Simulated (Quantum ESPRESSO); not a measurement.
# PbSe (Clausthalite) under biaxial strain, [001] free, part 2 of 3

How do the gap, the valleys and the masses of PbSe (Clausthalite) change in a film strained to its substrate, grown along [001]? The cell was relaxed beforehand at this level; its volume lies 4.8 % over that of the starting entry.

Quantum ESPRESSO 7.5; DFT PBE, scalar-relativistic, plane waves, SSSP efficiency pseudopotentials.

So far, gap (eV): step 4 (band edges, strain +0 %) 0.441; step 6 (strain -0.005) 0.414; step 8 (strain 0.005) 0.465.

### Step 9. Cell, strain -1 %

The cell differs from the one that the last finished run ended in (a 4.405 → 4.379 Å, b 4.405 → 4.379 Å, c 4.418 → 4.352 Å, α 59.9 → 60.2°, β 59.9 → 60.2°, γ 60.2 → 59.6°).

The input, scf.in:

```
 &control
    calculation='scf',
    prefix='x',
    outdir='./tmp',
    pseudo_dir='./pseudo',
    tprnfor=.true.,
    tstress=.true.,
 /
 &system
    ibrav=0,
    nat=2,
    ntyp=2,
    ecutwfc=45.0,
    ecutrho=360.0,
    occupations='smearing',
    smearing='gaussian',
    degauss=0.001,
 /
 &electrons
    conv_thr=1.0d-10,
    mixing_beta=0.7,
    electron_maxstep=100,
 /
ATOMIC_SPECIES
 Pb    207.2000  Pb.upf
 Se     78.9710  Se.upf
CELL_PARAMETERS angstrom
     0.000000000    3.077489348    3.115837636
     3.077489348    0.000000000    3.115837636
     3.077489348    3.077489348    0.000000000
ATOMIC_POSITIONS crystal
 Pb     0.000000000   0.000000000   0.000000000
 Se     0.500000000   0.500000000   0.500000000
K_POINTS automatic
 8 8 8 0 0 0
```

The run is started by

```console
OMP_NUM_THREADS=1 mpirun -n 4 pw.x -nk 4 -in scf.in > scf.out
```

The log of the run:

```text
[banner, memory and clock lines left out]
Program PWSCF v.7.5

     file Pb.upf: wavefunction(s)  6S renormalized
     Message from routine setup:
     using ibrav=0 with symmetry is DISCOURAGED, use correct ibrav instead

     G-vector sticks info

     bravais-lattice index     =            0
     lattice parameter (alat)  =       8.2759  a.u.
     unit-cell volume          =     398.2855 (a.u.)^3
     number of atoms/cell      =            2
[...]
atom    2 type  2   force =     0.00000000   -0.00000000   -0.00000000

     Total force =     0.000000     Total SCF correction =     0.000000

     Computing stress (Cartesian axis) and pressure

          total   stress  (Ry/bohr**3)                   (kbar)     P=        9.10
[...]
0.00000000   0.00009282   0.00000000            0.00       13.65        0.00
   0.00000000   0.00000000  -0.00000009            0.00        0.00       -0.01

     XML data file, charge density, pseudopotentials, collected wavefunctions
[key lines of the parts left out:]
!    total energy              =    -914.24034981 Ry
the Fermi energy is     7.9688 ev
convergence has been achieved in  10 iterations
```

Wall time 13 s (4 MPI ranks of Arm Neoverse V2, shared host); peak memory 0.14 GiB.

With a free strain of +0.23 %, built into this cell, the stress on the free axis is gone.

### Step 10. Band edges, strain -1 %

The input, bands.in:

```
 &control
  verbosity = 'high'
    calculation='bands',
    prefix='x',
    outdir='./tmp',
    pseudo_dir='./pseudo',
 /
 &system
  nbnd = 18
    ibrav=0,
    nat=2,
    ntyp=2,
    ecutwfc=45.0,
    ecutrho=360.0,
    occupations='smearing',
    smearing='gaussian',
    degauss=0.001,
 /
 &electrons
  diago_full_acc = .true.
  diago_thr_init = 1.0d-9
    conv_thr=1.0d-10,
    mixing_beta=0.7,
    electron_maxstep=100,
 /
ATOMIC_SPECIES
 Pb    207.2000  Pb.upf
 Se     78.9710  Se.upf
CELL_PARAMETERS angstrom
     0.000000000    3.077489348    3.115837636
     3.077489348    0.000000000    3.115837636
     3.077489348    3.077489348    0.000000000
ATOMIC_POSITIONS crystal
 Pb     0.000000000   0.000000000   0.000000000
 Se     0.500000000   0.500000000   0.500000000
K_POINTS crystal
 106
   0.000000000  0.500000000  0.000000000 1
   0.000000000  0.519591906  0.019591906 1
   0.019591906  0.500000000  0.019591906 1
   0.019836038  0.519836038  0.000000000 1
   0.013853569  0.513853569  0.027707139 1
  -0.013853569  0.513853569  0.000000000 1
   0.014026197  0.527879767  0.013853569 1
  -0.014026197  0.499827372  0.013853569 1
      [... 98 more points cut here ...]
```

The run is started by

```console
OMP_NUM_THREADS=1 mpirun -n 4 pw.x -nk 4 -in bands.in > bands.out
```

The log of the run:

```text
[banner, memory and clock lines left out]
Program PWSCF v.7.5

     file Pb.upf: wavefunction(s)  6S renormalized

     Atomic positions and unit cell read from directory:
     ./tmp/x.save/

     Message from routine setup:
     using ibrav=0 with symmetry is DISCOURAGED, use correct ibrav instead

     G-vector sticks info

     bravais-lattice index     =            0
     lattice parameter (alat)  =       8.2759  a.u.
     unit-cell volume          =     398.2855 (a.u.)^3
     number of atoms/cell      =            2
     number of atomic types    =            2
[...]
-9.0703  -9.0666  -9.0491  -9.0232  -9.0201  -4.6161  -0.9025   6.3428
[...]
18.0788  19.5464

          k = 0.3558-0.3279 0.3514 (  2031 PWs)   bands (ev):

[...]
18.0788  19.5464

          k = 0.3558-0.3558 0.3793 (  2028 PWs)   bands (ev):

[...]
18.1139  19.5628

     [... levels at further points cut ...]
          k = 0.3880-0.3880 0.3192 (  2033 PWs)   bands (ev):

    -9.0716  -9.0657  -9.0488  -9.0230  -9.0210  -4.6101  -0.8886   6.2069
     6.3356   7.5338   8.2857   9.6218   9.6803  16.1559  17.7650  18.0248
    18.0311  19.5225

     XML data file, pseudopotentials, collected wavefunctions
```

The job ended after 25 s (4 MPI ranks; peak memory 0.14 GiB; 100 s of CPU time).

Principal masses from central differences at 0.008 and 0.03 1/Å; none where several bands meet, where no mass tensor could be fitted or where the gap at the point is too small for a parabola; 0.04 and 0.08 1/Å away from Γ, extrapolated to zero step, since the plane-wave count jumps with k. Band extrema:

| band | point | k1 | k2 | k3 | valleys in the zone | degeneracy | E - E_VBM (eV) | direct gap there (eV) | m1 (m_e) | m2 (m_e) | m3 (m_e) | DOS mass of one valley (m_e) | conductivity mass (m_e) | non-parabolicity (1/eV) |
| --- | --- | --- | --- | --- | --- | --- | --- | --- | --- | --- | --- | --- | --- | --- |
| conduction | (0,0.5,0) | 0 | 0.5 | 0 | 4 | 1 | 0.3836 | 0.3836 | 0.121 | 0.126 | 0.142 | 0.129 | 0.129 | - |
| valence | (0,0.5,0) | 0 | 0.5 | 0 | 4 | 1 | 0 | 0.3836 | 0.103 | 0.115 | 0.172 | 0.127 | 0.124 | 1.3 |

The gap is 0.384 eV, -57 meV against the first member of the series.

### Step 11. Cell, strain +1 %

The cell differs from the one that the last finished run ended in (a 4.379 → 4.414 Å, b 4.379 → 4.414 Å, c 4.352 → 4.440 Å, α 60.2 → 59.8°, β 60.2 → 59.8°, γ 59.6 → 60.4°).

scf.in: that of step 9 with these lines changed.

```diff
@@ -27,5 +27,5 @@
 CELL_PARAMETERS angstrom
-     0.000000000    3.077489348    3.115837636
-     3.077489348    0.000000000    3.115837636
-     3.077489348    3.077489348    0.000000000
+     0.000000000    3.139660850    3.102596204
+     3.139660850    0.000000000    3.102596204
+     3.139660850    3.139660850    0.000000000
 ATOMIC_POSITIONS crystal
```

The run is started by

```console
OMP_NUM_THREADS=1 mpirun -n 4 pw.x -nk 4 -in scf.in > scf.out
```

The log of the run:

```text
[banner, memory and clock lines left out]
Program PWSCF v.7.5

     file Pb.upf: wavefunction(s)  6S renormalized
     Message from routine setup:
     using ibrav=0 with symmetry is DISCOURAGED, use correct ibrav instead

     G-vector sticks info

     bravais-lattice index     =            0
     lattice parameter (alat)  =       8.3413  a.u.
     unit-cell volume          =     412.7787 (a.u.)^3
     number of atoms/cell      =            2
[...]
atom    2 type  2   force =     0.00000000    0.00000000   -0.00000000

     Total force =     0.000000     Total SCF correction =     0.000000

     Computing stress (Cartesian axis) and pressure

          total   stress  (Ry/bohr**3)                   (kbar)     P=       -7.70
[...]
0.00000000  -0.00007849  -0.00000000            0.00      -11.55       -0.00
  -0.00000000  -0.00000000  -0.00000002           -0.00       -0.00       -0.00

     XML data file, charge density, pseudopotentials, collected wavefunctions
[key lines of the parts left out:]
!    total energy              =    -914.24041816 Ry
the Fermi energy is     7.4338 ev
convergence has been achieved in   9 iterations
```

Wall time 13 s (4 MPI ranks); peak memory 0.14 GiB; 50 s of CPU time.

With a free strain of -0.19 %, built into this cell, the stress on the free axis is gone.

### Step 12. Band edges, strain +1 %

The input, bands.in:

```
 &control
  verbosity = 'high'
    calculation='bands',
    prefix='x',
    outdir='./tmp',
    pseudo_dir='./pseudo',
 /
 &system
  nbnd = 18
    ibrav=0,
    nat=2,
    ntyp=2,
    ecutwfc=45.0,
    ecutrho=360.0,
    occupations='smearing',
    smearing='gaussian',
    degauss=0.001,
 /
 &electrons
  diago_full_acc = .true.
  diago_thr_init = 1.0d-9
    conv_thr=1.0d-10,
    mixing_beta=0.7,
    electron_maxstep=100,
 /
ATOMIC_SPECIES
 Pb    207.2000  Pb.upf
 Se     78.9710  Se.upf
CELL_PARAMETERS angstrom
     0.000000000    3.139660850    3.102596204
     3.139660850    0.000000000    3.102596204
     3.139660850    3.139660850    0.000000000
ATOMIC_POSITIONS crystal
 Pb     0.000000000   0.000000000   0.000000000
 Se     0.500000000   0.500000000   0.500000000
K_POINTS crystal
 106
   0.000000000  0.500000000  0.000000000 1
   0.000000000  0.519987702  0.019987702 1
   0.019987702  0.500000000  0.019987702 1
   0.019751741  0.519751741  0.000000000 1
   0.014133439  0.514133439  0.028266879 1
  -0.014133439  0.514133439  0.000000000 1
   0.013966590  0.528100029  0.014133439 1
  -0.013966590  0.500166850  0.014133439 1
      [... 98 more points cut here ...]
```

The run is started by

```console
OMP_NUM_THREADS=1 mpirun -n 4 pw.x -nk 4 -in bands.in > bands.out
```

The log of the run:

```text
[banner, memory and clock lines left out]
Program PWSCF v.7.5

     file Pb.upf: wavefunction(s)  6S renormalized

     Atomic positions and unit cell read from directory:
     ./tmp/x.save/

     Message from routine setup:
     using ibrav=0 with symmetry is DISCOURAGED, use correct ibrav instead

     G-vector sticks info

     bravais-lattice index     =            0
     lattice parameter (alat)  =       8.3413  a.u.
     unit-cell volume          =     412.7787 (a.u.)^3
     number of atoms/cell      =            2
     number of atomic types    =            2
[...]
-9.5449  -9.5412  -9.5281  -9.5054  -9.5031  -4.9385  -1.2472   5.9380
[...]
17.5732  18.9208

          k = 0.3515-0.3234 0.3557 (  2100 PWs)   bands (ev):

[...]
17.5732  18.9208

          k = 0.3515-0.3515 0.3838 (  2098 PWs)   bands (ev):

[...]
17.5293  18.9131

     [... levels at further points cut ...]
          k = 0.3839-0.3839 0.3232 (  2103 PWs)   bands (ev):

    -9.5441  -9.5423  -9.5279  -9.5061  -9.5029  -4.9321  -1.2348   5.8462
     5.9167   6.9955   7.8306   9.0979   9.2720  15.5647  17.1152  17.5241
    17.5765  18.9146

     XML data file, pseudopotentials, collected wavefunctions
```

The job ended after 26 s (4 MPI ranks; peak memory 0.14 GiB).

Principal masses from central differences at 0.008 and 0.03 1/Å; none where several bands meet, where no mass tensor could be fitted or where the gap at the point is too small for a parabola; 0.04 and 0.08 1/Å away from Γ, extrapolated to zero step, since the plane-wave count jumps with k. Band extrema:

| band | point | k1 | k2 | k3 | valleys in the zone | degeneracy | E - E_VBM (eV) | direct gap there (eV) | m1 (m_e) | m2 (m_e) | m3 (m_e) | DOS mass of one valley (m_e) | conductivity mass (m_e) | non-parabolicity (1/eV) |
| --- | --- | --- | --- | --- | --- | --- | --- | --- | --- | --- | --- | --- | --- | --- |
| conduction | (0,0.5,0) | 0 | 0.5 | 0 | 4 | 1 | 0.4872 | 0.4872 | 0.123 | 0.128 | 0.171 | 0.139 | 0.138 | - |
| valence | (0,0.5,0) | 0 | 0.5 | 0 | 4 | 1 | 0 | 0.4872 | 0.114 | 0.13 | 0.219 | 0.148 | 0.142 | 1.3 |

The gap is 0.487 eV, +46 meV against the first member of the series.

### Step 13. Cell, strain -1.5 %

The cell differs from the one that the last finished run ended in (a 4.414 → 4.371 Å, b 4.414 → 4.371 Å, c 4.440 → 4.330 Å, α 59.8 → 60.3°, β 59.8 → 60.3°, γ 60.4 → 59.4°).

scf.in: that of step 11 with these lines changed.

```diff
@@ -27,5 +27,5 @@
 CELL_PARAMETERS angstrom
-     0.000000000    3.139660850    3.102596204
-     3.139660850    0.000000000    3.102596204
-     3.139660850    3.139660850    0.000000000
+     0.000000000    3.061946473    3.119182134
+     3.061946473    0.000000000    3.119182134
+     3.061946473    3.061946473    0.000000000
 ATOMIC_POSITIONS crystal
```

The run is started by

```console
OMP_NUM_THREADS=1 mpirun -n 4 pw.x -nk 4 -in scf.in > scf.out
```

The log of the run:

```text
[banner, memory and clock lines left out]
Program PWSCF v.7.5

     file Pb.upf: wavefunction(s)  6S renormalized
     Message from routine setup:
     using ibrav=0 with symmetry is DISCOURAGED, use correct ibrav instead

     G-vector sticks info

     bravais-lattice index     =            0
     lattice parameter (alat)  =       8.2598  a.u.
     unit-cell volume          =     394.6958 (a.u.)^3
     number of atoms/cell      =            2
[...]
atom    2 type  2   force =    -0.00000000    0.00000000   -0.00000000

     Total force =     0.000000     Total SCF correction =     0.000000

     Computing stress (Cartesian axis) and pressure

          total   stress  (Ry/bohr**3)                   (kbar)     P=       14.06
[...]
-0.00000000   0.00014342   0.00000000           -0.00       21.10        0.00
  -0.00000000   0.00000000  -0.00000002           -0.00        0.00       -0.00

     XML data file, charge density, pseudopotentials, collected wavefunctions
[key lines of the parts left out:]
!    total energy              =    -914.23987172 Ry
the Fermi energy is     8.1059 ev
convergence has been achieved in  11 iterations
```

Run time: 14 s. Hardware: 4 MPI ranks; peak memory 0.14 GiB.

With a free strain of +0.34 %, built into this cell, the stress on the free axis is gone.

### Step 14. Band edges, strain -1.5 %

The input, bands.in:

```
 &control
  verbosity = 'high'
    calculation='bands',
    prefix='x',
    outdir='./tmp',
    pseudo_dir='./pseudo',
 /
 &system
  nbnd = 18
    ibrav=0,
    nat=2,
    ntyp=2,
    ecutwfc=45.0,
    ecutrho=360.0,
    occupations='smearing',
    smearing='gaussian',
    degauss=0.001,
 /
 &electrons
  diago_full_acc = .true.
  diago_thr_init = 1.0d-9
    conv_thr=1.0d-10,
    mixing_beta=0.7,
    electron_maxstep=100,
 /
ATOMIC_SPECIES
 Pb    207.2000  Pb.upf
 Se     78.9710  Se.upf
CELL_PARAMETERS angstrom
     0.000000000    3.061946473    3.119182134
     3.061946473    0.000000000    3.119182134
     3.061946473    3.061946473    0.000000000
ATOMIC_POSITIONS crystal
 Pb     0.000000000   0.000000000   0.000000000
 Se     0.500000000   0.500000000   0.500000000
K_POINTS crystal
 106
   0.000000000  0.500000000  0.000000000 1
   0.000000000  0.519492957  0.019492957 1
   0.019492957  0.500000000  0.019492957 1
   0.019857330  0.519857330  0.000000000 1
   0.013783602  0.513783602  0.027567204 1
  -0.013783602  0.513783602  0.000000000 1
   0.014041253  0.527824855  0.013783602 1
  -0.014041253  0.499742349  0.013783602 1
      [... 98 more points cut here ...]
```

The run is started by

```console
OMP_NUM_THREADS=1 mpirun -n 4 pw.x -nk 4 -in bands.in > bands.out
```

The log of the run:

```text
[banner, memory and clock lines left out]
Program PWSCF v.7.5

     file Pb.upf: wavefunction(s)  6S renormalized

     Atomic positions and unit cell read from directory:
     ./tmp/x.save/

     Message from routine setup:
     using ibrav=0 with symmetry is DISCOURAGED, use correct ibrav instead

     G-vector sticks info

     bravais-lattice index     =            0
     lattice parameter (alat)  =       8.2598  a.u.
     unit-cell volume          =     394.6958 (a.u.)^3
     number of atoms/cell      =            2
     number of atomic types    =            2
[...]
-8.9492  -8.9438  -8.9260  -8.8996  -8.8947  -4.5336  -0.8156   6.4422
[...]
18.2387  19.7064

          k = 0.3569-0.3290 0.3503 (  2012 PWs)   bands (ev):

[...]
18.2387  19.7064

          k = 0.3569-0.3569 0.3782 (  2011 PWs)   bands (ev):

[...]
18.2790  19.7342

     [... levels at further points cut ...]
          k = 0.3890-0.3890 0.3182 (  2013 PWs)   bands (ev):

    -8.9506  -8.9428  -8.9256  -8.8993  -8.8957  -4.5278  -0.8013   6.2987
     6.4452   7.6777   8.4026   9.7578   9.7878  16.3077  17.9337  18.1417
    18.1649  19.6801

     XML data file, pseudopotentials, collected wavefunctions
```

Elapsed: 25 s, on 4 MPI ranks; peak memory 0.14 GiB; 98 s of CPU time.

Principal masses from central differences at 0.008 and 0.03 1/Å; none where several bands meet, where no mass tensor could be fitted or where the gap at the point is too small for a parabola; 0.04 and 0.08 1/Å away from Γ, extrapolated to zero step, since the plane-wave count jumps with k. Band extrema:

| band | point | k1 | k2 | k3 | valleys in the zone | degeneracy | E - E_VBM (eV) | direct gap there (eV) | m1 (m_e) | m2 (m_e) | m3 (m_e) | DOS mass of one valley (m_e) | conductivity mass (m_e) | non-parabolicity (1/eV) |
| --- | --- | --- | --- | --- | --- | --- | --- | --- | --- | --- | --- | --- | --- | --- |
| conduction | (0,0.5,0) | 0 | 0.5 | 0 | 4 | 1 | 0.3505 | 0.3505 | 0.119 | 0.127 | 0.133 | 0.126 | 0.126 | 1.2 |
| valence | (0,0.5,0) | 0 | 0.5 | 0 | 4 | 1 | 0 | 0.3505 | 0.0981 | 0.113 | 0.162 | 0.122 | 0.119 | 1.4 |

The gap is 0.350 eV, -90 meV against the first member of the series.

### Step 15. Cell, strain +1.5 %

The cell differs from the one that the last finished run ended in (a 4.371 → 4.423 Å, b 4.371 → 4.423 Å, c 4.330 → 4.462 Å, α 60.3 → 59.7°, β 60.3 → 59.7°, γ 59.4 → 60.6°).

scf.in: that of step 13 with these lines changed.

```diff
@@ -27,5 +27,5 @@
 CELL_PARAMETERS angstrom
-     0.000000000    3.061946473    3.119182134
-     3.061946473    0.000000000    3.119182134
-     3.061946473    3.061946473    0.000000000
+     0.000000000    3.155203725    3.099333641
+     3.155203725    0.000000000    3.099333641
+     3.155203725    3.155203725    0.000000000
 ATOMIC_POSITIONS crystal
```

The run is started by

```console
OMP_NUM_THREADS=1 mpirun -n 4 pw.x -nk 4 -in scf.in > scf.out
```

The log of the run:

```text
[banner, memory and clock lines left out]
Program PWSCF v.7.5

     file Pb.upf: wavefunction(s)  6S renormalized
     Message from routine setup:
     using ibrav=0 with symmetry is DISCOURAGED, use correct ibrav instead

     G-vector sticks info

     bravais-lattice index     =            0
     lattice parameter (alat)  =       8.3579  a.u.
     unit-cell volume          =     416.4374 (a.u.)^3
     number of atoms/cell      =            2
[...]
atom    2 type  2   force =     0.00000000    0.00000000    0.00000000

     Total force =     0.000000     Total SCF correction =     0.000000

     Computing stress (Cartesian axis) and pressure

          total   stress  (Ry/bohr**3)                   (kbar)     P=      -11.23
[...]
0.00000000  -0.00011443  -0.00000000            0.00      -16.83       -0.00
  -0.00000000   0.00000000  -0.00000008           -0.00        0.00       -0.01

     XML data file, charge density, pseudopotentials, collected wavefunctions
[key lines of the parts left out:]
!    total energy              =    -914.24002665 Ry
the Fermi energy is     7.3033 ev
convergence has been achieved in  11 iterations
```

Wall time 14 s (4 MPI ranks); peak memory 0.14 GiB.

With a free strain of -0.30 %, built into this cell, the stress on the free axis is gone.

(Continued in part 3 of 3.)

[Launcher and loader lines and one remark on files are left out of these logs.]

[Logs are printed without paths, hosts, clocks, repeated set-up lines and the standing remarks that a program may print on its own settings, such as how far it seeks lower states.]

[Hosts, paths, dates, database ids (printed as entryN), source tags and the programs' standing remarks are cut or masked in the printed files.]
